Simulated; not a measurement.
**BiPO4 (P2_1/m): the host for defect calculations**

Aim: the runs on the perfect crystal BiPO4 (P2_1/m) that a defect calculation needs first.

Main program and level: unnamed code; plane-wave PAW DFT, PBEsol; relaxation of the host's cell and atoms, in the first sound run; inputs show where later runs differ.

## 1. Starting point

The structure is monoclinic, space group P2_1/m (No. 11). Conventional cell: a = 4.781 Å, b = 7.283 Å, c = 4.812 Å, α = 90.00°, β = 94.90°, γ = 90.00°. Nearest to Bi lie 7 O at 2.37 to 2.77 Å. Nearest to P lie 4 O at 1.54 to 1.56 Å. Nearest to O lie 1 P at 1.56 Å and 2 Bi at 2.38 to 2.46 Å. Nearest to O lie 1 P at 1.54 Å and 1 Bi at 2.37 Å. Nearest to O lie 1 P at 1.54 Å and 2 Bi at 2.43 to 2.77 Å. Farther neighbours and most contacts between anions are not listed.

## 2. Host cell relaxation

Lattice and positions are set free, within the symmetry that the program keeps.

cell/input.yaml reads:

```yaml
crystal:
  lattice:
    - [4.780516, 0.0, 0.0]
    - [0.0, 7.283071, 0.0]
    - [-0.410671, 0.0, 4.794019]
  atoms:
    - { symbol: Bi, position: [0.131194, 0.75, 0.136933] }
    - { symbol: Bi, position: [0.868806, 0.25, 0.863067] }
    - { symbol: P, position: [0.659958, 0.75, 0.667883] }
    - { symbol: P, position: [0.340042, 0.25, 0.332117] }
    - { symbol: O, position: [0.810469, 0.585127, 0.825316] }
    - { symbol: O, position: [0.29687, 0.25, 0.646656] }
    - { symbol: O, position: [0.189531, 0.085127, 0.174684] }
    - { symbol: O, position: [0.189531, 0.414873, 0.174684] }
    - { symbol: O, position: [0.810469, 0.914873, 0.825316] }
    - { symbol: O, position: [0.70313, 0.75, 0.353344] }
    - { symbol: O, position: [0.340029, 0.75, 0.692886] }
    - { symbol: O, position: [0.659971, 0.25, 0.307114] }
basis:
  ecutwfc: 420
  xc_grid: 2
hamiltonian:
  xc: pbesol
kpoints:
  mp_grid: { grid: [6, 4, 6] }
scf:
  occupations: { method: fixed }
  max_iter: 100
relax:
  f_tol: 0.005
  max_steps: 60
  cell: {}
output:
  forces: true
  stress: true
checkpoint:
  write: "../cell.run"
  compress: false
  write_wavefunctions: false
  write_every: 100000
```

Run with:

```sh
$ dft run input.yaml --threads 4 --pin off --max-ram 13189MiB --backend cpu --events-out ev --progress --plain --runs-dir out
```

Numbers of over 12 decimals in the logs are rounded to 6 here.

Output:

```text
[... repeated set-up lines and file paths are left out, and long positions are rounded to six places ...]
Engine: dft, aarch64-unknown-linux-gnu
Pseudopotentials: kind: paw
Pseudopotential: Bi, paw, valence charge 15, recommended cutoff 420 eV (normal), Bi.paw
Pseudopotential: P, paw, valence charge 5, recommended cutoff 420 eV (normal), P.paw
Pseudopotential: O, paw, valence charge 6, recommended cutoff 420 eV (normal), O.paw
Functional definition: PBEsol
  exchange = pbesol_x
  correlation = pbesol_c
Crystal: 12 atoms, lattice volume = 166.913 Å³
Basis set: ecut = 420 eV, 3245 PW (Γ), exchange–correlation on 64×100×72 points (8 copies of the dense FFT grid, shifted against one another)
Bands: 56, of which v1, the nominal top of the filled ones, is band 44 counted from 1 (43 counted from 0)
Symmetry: 4 space group operations
Space group: P21/m (ITA 11), of the structure as read, at distance tolerance 5.5e-5 Å
k-points: 60 of 144
Non-local potential: Bi, projectors of the file, l = 0: 2, l = 1: 2, l = 2: 2, l = 3: 2
Non-local potential: P, projectors of the file, l = 0: 2, l = 1: 2, l = 2: 2
Non-local potential: O, projectors of the file, l = 0: 2, l = 1: 2, l = 2: 1
PAW form: soft (Blöchl's): semilocal exchange-correlation on the pseudo side does not see the compensation charge
PAW frozen core: Bi, regenerated for the run's functional, and the local potential with it (the file was generated under x = pbe(κ = 0.804, μ = 0.219515), c = pbe(β = 0.066725))
PAW frozen core: P, regenerated for the run's functional, and the local potential with it (the file was generated under x = pbe(κ = 0.804, μ = 0.219515), c = pbe(β = 0.066725))
PAW frozen core: O, regenerated for the run's functional, and the local potential with it (the file was generated under x = pbe(κ = 0.804, μ = 0.219515), c = pbe(β = 0.066725))
PAW one-centre angular grid: Bi, 590 points (default); XC on 64 Gauss nodes
PAW one-centre angular grid: P, 110 points (default); XC on 64 Gauss nodes
PAW one-centre angular grid: O, 110 points (default); XC on 64 Gauss nodes
Initial density: superposition of atomic densities (neutral atoms: chi_scale 0, normalization atom), corrected by the library's trained network
Initial wavefunctions: pseudopotential atomic-orbital guess
Functional: x = pbesol(κ = 0.804, μ = 0.123457), c = pbesol(β = 0.046)
SCF iter   1: F=—  HF=-30454.422717 eV  |F-HF|=—  |Δ(HF+E_count)|=         —  Δρ=1.37e-2  dr2=2.56e-1  ethr=1.77e-3  ⟨swp⟩=5.0  Hψ=13037  notcnv=0  defer=542
preconditioner: auto → Resta (q_TF=auto, 2.452 Å⁻¹)  ε∞=3.3  [insulator: Δε(μ)=3.449 eV  Ē_g=17.699 eV  n_scr=36 (ndim 8)  ℏωp=27.0 eV  f_vac=0.099  ε∞_Penn≈3.3]
SCF iter   2: F=—  HF=-30454.355694 eV  |F-HF|=—  |Δ(HF+E_count)|=   6.70e-2  Δρ=2.53e-3  dr2=6.08e-3  ethr=2.91e-4  ⟨swp⟩=2.5  Hψ=5449  notcnv=0  defer=589
SCF iter   3: F=—  HF=-30454.355004 eV  |F-HF|=—  |Δ(HF+E_count)|=   6.89e-4  Δρ=9.13e-4  dr2=1.13e-3  ethr=6.91e-6  ⟨swp⟩=3.6  Hψ=6611  notcnv=0  defer=300
automatic band count: iteration 3 solves 51 bands in place of 56: the levels show a gap, and the empty bands left out lie too high to hold charge; the band table lists the bands solved (type scf.n_extra_bands for more)
SCF iter   4: F=—  HF=-30454.355290 eV  |F-HF|=—  |Δ(HF+E_count)|=   2.86e-4  Δρ=2.49e-4  dr2=9.35e-5  ethr=1.28e-6  ⟨swp⟩=2.8  Hψ=5701  notcnv=0  defer=291
SCF iter   5: F=—  HF=-30454.355406 eV  |F-HF|=—  |Δ(HF+E_count)|=   1.15e-4  Δρ=1.42e-4  dr2=2.95e-5  ethr=1.06e-7  ⟨swp⟩=2.0  Hψ=4897  notcnv=0  defer=270
SCF iter   6: F=—  HF=-30454.355405 eV  |F-HF|=—  |Δ(HF+E_count)|=   7.38e-7  Δρ=3.19e-5  dr2=1.58e-6  ethr=3.35e-8  ⟨swp⟩=2.0  Hψ=4371  notcnv=0  defer=272
SCF iter   7: F=—  HF=-30454.355407 eV  |F-HF|=—  |Δ(HF+E_count)|=   2.19e-6  Δρ=8.26e-6  dr2=1.54e-7  ethr=1.79e-9  ⟨swp⟩=2.1  Hψ=4848  notcnv=0  defer=270
SCF iter   8: F=-30454.355407 eV  HF=-30454.355407 eV  |F-HF|=8.85e-9  |Δ(HF+E_count)|=   2.72e-7  Δρ=2.70e-6  dr2=1.21e-8  ethr=1.14e-10  ⟨swp⟩=5.0  Hψ=11561  notcnv=0
SCF 1 converged in 8 iterations: F = -30454.355407 eV  dr2 = 1.21e-8
  greatest PAW one-centre occupation: 0.992 electrons in one spin orbital (limit 2), on the Bi atom at site 1 (counted from 0), in its partial waves of l = 2
relax step   1: F+E_penalty+E_count = -30454.35540740 eV  Δ(F+E_penalty+E_count) = +0.000e0 eV  max|allowed force component| = 2.868e-1 eV/Å  Δτ_max = 0.0000 Å  P = -2.837 GPa  Ω = 166.913 Å³  (8 SCF iters, dr2 threshold 1.00e-7 eV, accepted)
[... the SCF cycles and remarks between the steps are left out from here to the last step ...]
relax step   2: F+E_penalty+E_count = -30454.36773486 eV  Δ(F+E_penalty+E_count) = -1.233e-2 eV  max|allowed force component| = 3.113e-1 eV/Å  Δτ_max = 0.1237 Å  P = +4.175 GPa  Ω = 154.439 Å³  energy of the carried Pulay correction = +5.016e-2 eV  (7 SCF iters, dr2 threshold 1.20e-6 eV, rejected (line search))
relax step   3: F+E_penalty+E_count = -30454.44172910 eV  Δ(F+E_penalty+E_count) = -8.632e-2 eV  max|allowed force component| = 1.006e-1 eV/Å  Δτ_max = 0.0658 Å  P = -0.308 GPa  Ω = 161.662 Å³  energy of the carried Pulay correction = +2.065e-2 eV  (10 SCF iters, accepted)
relax step   4: F+E_penalty+E_count = -30454.44781999 eV  Δ(F+E_penalty+E_count) = -6.091e-3 eV  max|allowed force component| = 8.074e-2 eV/Å  Δτ_max = 0.0138 Å  P = +0.107 GPa  Ω = 160.930 Å³  energy of the carried Pulay correction = +2.358e-2 eV  (6 SCF iters, dr2 threshold 6.39e-7 eV, accepted)
relax step   5: F+E_penalty+E_count = -30454.45163972 eV  Δ(F+E_penalty+E_count) = -3.820e-3 eV  max|allowed force component| = 1.027e-1 eV/Å  Δτ_max = 0.0305 Å  P = -0.134 GPa  Ω = 160.178 Å³  energy of the carried Pulay correction = +2.661e-2 eV  (7 SCF iters, dr2 threshold 4.07e-7 eV, accepted)
relax step   6: F+E_penalty+E_count = -30454.45252585 eV  Δ(F+E_penalty+E_count) = -8.861e-4 eV  max|allowed force component| = 7.442e-2 eV/Å  Δτ_max = 0.0145 Å  P = -0.046 GPa  Ω = 160.154 Å³  energy of the carried Pulay correction = +2.670e-2 eV  (5 SCF iters, dr2 threshold 6.59e-7 eV, accepted)
relax step   7: F+E_penalty+E_count = -30454.45317055 eV  Δ(F+E_penalty+E_count) = -6.447e-4 eV  max|allowed force component| = 7.864e-3 eV/Å  Δτ_max = 0.0122 Å  P = +0.003 GPa  Ω = 160.497 Å³  energy of the carried Pulay correction = +2.532e-2 eV  (6 SCF iters, dr2 threshold 3.46e-7 eV, accepted)
relax step   8: F+E_penalty+E_count = -30454.45307801 eV  Δ(F+E_penalty+E_count) = +9.254e-5 eV  max|allowed force component| = 3.230e-3 eV/Å  Δτ_max = 0.0019 Å  P = -0.008 GPa  Ω = 160.526 Å³  energy of the carried Pulay correction = +2.521e-2 eV  (7 SCF iters, dr2 threshold 3.87e-9 eV, accepted)
relax step   9: F+E_penalty+E_count = -30454.43307708 eV  Δ(F+E_penalty+E_count) = +2.000e-2 eV  max|allowed force component| = 3.397e-3 eV/Å  Δτ_max = 0.0000 Å  P = -0.239 GPa  Ω = 160.526 Å³  stress off target by 2.79e-1 GPa  SCF on the basis re-selected at this cell (its energy is not comparable with the rows above)  (7 SCF iters)
relax step  10: F+E_penalty+E_count = -30454.43536433 eV  Δ(F+E_penalty+E_count) = -2.287e-3 eV  max|allowed force component| = 4.412e-3 eV/Å  Δτ_max = 0.0054 Å  P = +0.004 GPa  Ω = 160.044 Å³  energy of the carried Pulay correction = +1.904e-3 eV  (6 SCF iters, dr2 threshold 1.95e-7 eV, accepted)
iter 1 solved again at ethr=2.50e-7 eV; its pass at ethr=3.10e-3 eV (dr2=2.20e-4 eV) is discarded
SCF iter   1: F=—  HF=-30454.433551 eV  |F-HF|=—  |Δ(HF+E_count)|=         —  Δρ=2.62e-5  dr2=1.59e-7  ethr=2.50e-7  ⟨swp⟩=4.1  Hψ=22796  notcnv=0  defer=600
eigensolver tolerance schedule: the retry pair's looser diagonalisation over-reported the residual by 1384.85 of it (diagonalisation noise at 0.13 of the residual, at the tolerance the schedule requests for it); [...]
SCF iter   2: F=—  HF=-30454.433425 eV  |F-HF|=—  |Δ(HF+E_count)|=   1.26e-4  Δρ=1.25e-5  dr2=4.36e-8  ethr=1.80e-10  ⟨swp⟩=3.3  Hψ=7554  notcnv=0  defer=596
SCF iter   3: F=—  HF=-30454.433425 eV  |F-HF|=—  |Δ(HF+E_count)|=   6.46e-8  Δρ=3.19e-6  dr2=6.11e-9  ethr=4.96e-11  ⟨swp⟩=2.0  Hψ=4375  notcnv=0  defer=595
SCF iter   4: F=—  HF=-30454.433425 eV  |F-HF|=—  |Δ(HF+E_count)|=   3.23e-9  Δρ=7.90e-7  dr2=9.66e-10  ethr=6.95e-12  ⟨swp⟩=2.0  Hψ=4948  notcnv=0  defer=591
SCF iter   5: F=—  HF=-30454.433425 eV  |F-HF|=—  |Δ(HF+E_count)|=  2.73e-10  Δρ=2.93e-7  dr2=2.06e-10  ethr=1.10e-12  ⟨swp⟩=2.0  Hψ=4352  notcnv=0  defer=591
SCF iter   6: F=-30454.433425 eV  HF=-30454.433425 eV  |F-HF|=0.00e0  |Δ(HF+E_count)|=  2.33e-10  Δρ=1.46e-7  dr2=2.56e-11  ethr=1.00e-12  ⟨swp⟩=5.0  Hψ=12038  notcnv=0
SCF 11 converged in 6 iterations: F = -30454.433425 eV  dr2 = 2.56e-11
relax step  11: F+E_penalty+E_count = -30454.43342462 eV  Δ(F+E_penalty+E_count) = +1.940e-3 eV  max|allowed force component| = 4.373e-3 eV/Å  Δτ_max = 0.0000 Å  P = -0.008 GPa  Ω = 160.044 Å³  stress off target by 1.94e-2 GPa  SCF on the basis re-selected at this cell (its energy is not comparable with the rows above)  (6 SCF iters)
basis re-selected at this cell: Δ(F+E_penalty+E_count) = +1.940e-3 eV, ΔP = -0.012 GPa vs the last step (what re-selecting the basis moved, of the pressure what is left beyond the Pulay correction that the steps carried, after the strain that the cell walked [...]
SCF converged after 6 iterations
Free energy (F): -30454.433425 eV
Harris-Foulkes:  -30454.433425 eV  (|F-HF|=0.00e0)
Internal energy: -30454.433425 eV  (E = F + TS)
E sigma→0 (E₀):  -30454.433425 eV
Fermi energy:    6.641705 eV
--- Per-component energies (eV) ---
  E_band       = -337.512999
  E_kinetic    = 2170.715550
  E_local      = -6271.597102  (includes V_loc(G=0)·N_el)
  E_nonlocal   = 1582.530845
  E_hartree    = 2113.422186
  E_xc         = -1013.759492
  E_vxc        = -1167.609153  (∫ρ·V_xc dr)
  E_paw        = -23347.140089  (= ΣΔE_a)
  E_vpaw       = -878.416220  (= ΣTr[D̂ρ^β])
  E_aug_tail   = 0.018662  (compensation charges beyond the density's cutoff)
  E_ewald      = -5689.177986
  E_core_change = 0.554000  (= ΣΔE_core)
  E_smearing   = -0.000000  (= −TS)
  E_closure    = 0.000000  (closes the sum)
  Σ components = -30454.433425   (vs F -30454.433425, Δ=0.00e0)
--- Forces (eV/Å), atoms counted from 1 ---
  atom   1  Bi     0.00074701     0.00000000     0.00101176
  atom   2  Bi    -0.00074701     0.00000000    -0.00101176
  atom   3  P     -0.00422758     0.00000000    -0.00437347
  atom   4  P      0.00422758     0.00000000     0.00437347
  atom   5  O     -0.00036737    -0.00093256     0.00008666
  atom   6  O      0.00077305     0.00000000    -0.00144611
  atom   7  O      0.00036737    -0.00093256    -0.00008666
  atom   8  O      0.00036737     0.00093256    -0.00008666
  atom   9  O     -0.00036737     0.00093256     0.00008666
  atom  10  O     -0.00077305     0.00000000     0.00144611
  atom  11  O      0.00318095     0.00000000    -0.00072486
  atom  12  O     -0.00318095     0.00000000     0.00072486
  max |Σ_I F_I| component: 3.25e-19 eV/Å
--- Stress (GPa, compression-positive) ---
       -0.016943       0.000000       0.003442
        0.000000       0.008821       0.000000
        0.003454       0.000000      -0.014605
  P = ⅓ Tr σ = -0.0076 GPa (-0.076 kbar)
--- Relaxed structure (9 steps of the walk, 8 accepted, 2 SCFs on fresh bases) ---
  F+E_penalty+E_count = -30454.43342462 eV   max|allowed force component| = 4.373e-3 eV/Å   (the final SCF, on the basis selected at the relaxed cell)
  cell:  # Å, volume = 160.0443 Å³
    - [4.721953, 7.999862525884048e-18, -0.024019]
    - [1.2187715042947842e-17, 7.198423, 4.321729858791351e-17]
    - [-0.429727, 2.776018652498762e-17, 4.710672]
  atoms:
    - { symbol: Bi, position: [0.136147, 0.750000, 0.133574] }
    - { symbol: Bi, position: [0.863853, 0.25, 0.866426] }
    - { symbol: P, position: [0.659196, 0.750000, 0.654158] }
    - { symbol: P, position: [0.340804, 0.25, 0.345842] }
    - { symbol: O, position: [0.812886, 0.581810, 0.810014] }
    - { symbol: O, position: [0.306041, 0.25, 0.666884] }
    - { symbol: O, position: [0.187114, 0.081810, 0.189986] }
    - { symbol: O, position: [0.187114, 0.418190, 0.189986] }
    - { symbol: O, position: [0.812886, 0.918190, 0.810014] }
    - { symbol: O, position: [0.693959, 0.750000, 0.333116] }
    - { symbol: O, position: [0.336684, 0.750000, 0.682387] }
    - { symbol: O, position: [0.663316, 0.25, 0.317613] }
```

Elapsed: 83 s, on 4 threads of Arm Neoverse V1, shared host; peak memory 0.76 GiB.

Relaxation path:

| step | energy less that of the first step (eV) | largest force component (eV/Å) | pressure (GPa) | volume (Å³) |
| --- | --- | --- | --- | --- |
| 1 | 0.0000 | 0.2868 | -2.84 | 166.91 |
| 2 | -0.0123 | 0.3113 | 4.17 | 154.44 |
| 3 | -0.0863 | 0.1006 | -0.31 | 161.66 |
| 4 | -0.0924 | 0.0807 | 0.11 | 160.93 |
| 5 | -0.0962 | 0.1027 | -0.13 | 160.18 |
| 6 | -0.0971 | 0.0744 | -0.05 | 160.15 |
| 7 | -0.0978 | 0.0079 | 0.00 | 160.50 |
| 8 | -0.0977 | 0.0032 | -0.01 | 160.53 |
| 9 | -0.0777 | 0.0034 | -0.24 | 160.53 |
| 10 | -0.0800 | 0.0044 | 0.00 | 160.04 |
| 11* | -0.0780 | 0.0044 | -0.01 | 160.04 |

Relaxation steps marked * repeat the geometry before them on a plane-wave basis chosen anew for their cell, so energy and pressure can jump there. The log counts 2 steps on a newly chosen plane-wave basis, not all of them marked here; energy and pressure can jump at such steps. Relaxation step 2 was tried and not accepted.

Forces are held to the 4 operations that the run works with; a distortion that breaks them can't arise in this run.

| cell as run | before | after | change |
| --- | --- | --- | --- |
| a (Å) | 4.781 | 4.722 | -1.2 % |
| b (Å) | 7.283 | 7.198 | -1.2 % |
| c (Å) | 4.812 | 4.730 | -1.7 % |
| β (°) | 94.90 | 95.50 | +0.6 % |
| volume (Å³/atom) | 13.91 | 13.34 | -4.1 % |

The atoms that moved most (Å, as changes of fractional coordinates times the final cell):

| atom | dx | dy | dz | length |
| --- | --- | --- | --- | --- |
| O10 | -0.035 | 0.000 | -0.095 | 0.101 |
| O6 | 0.035 | 0.000 | 0.095 | 0.101 |
| O7 | -0.018 | -0.024 | 0.072 | 0.078 |
| O8 | -0.018 | 0.024 | 0.072 | 0.078 |
| O9 | 0.018 | 0.024 | -0.072 | 0.078 |
| O5 | 0.018 | -0.024 | -0.072 | 0.078 |
| P3 | 0.002 | 0.000 | -0.065 | 0.065 |
| P4 | -0.002 | 0.000 | 0.065 | 0.065 |

Numbers from this step:

```yaml
pressure: -0.007576 GPa
```

The relaxation ends with a largest force component of 0.0044 eV/Å and a pressure of -0.01 GPa.

(Part 1 of 3 ends here.)

[Logs are printed without paths, hosts, clocks, repeated set-up lines and the standing remarks that a program may print on its own settings, such as how far it seeks lower states.]

[Hosts, paths, dates, database ids (printed as entryN), source tags and the programs' standing remarks are cut or masked in the printed files.]

[Runs of the host that timed out are not shown.]

[For some hosts the program warned that the k-mesh of the response run may be too coarse for force constants and the static dielectric constant; such warnings are not always shown.]
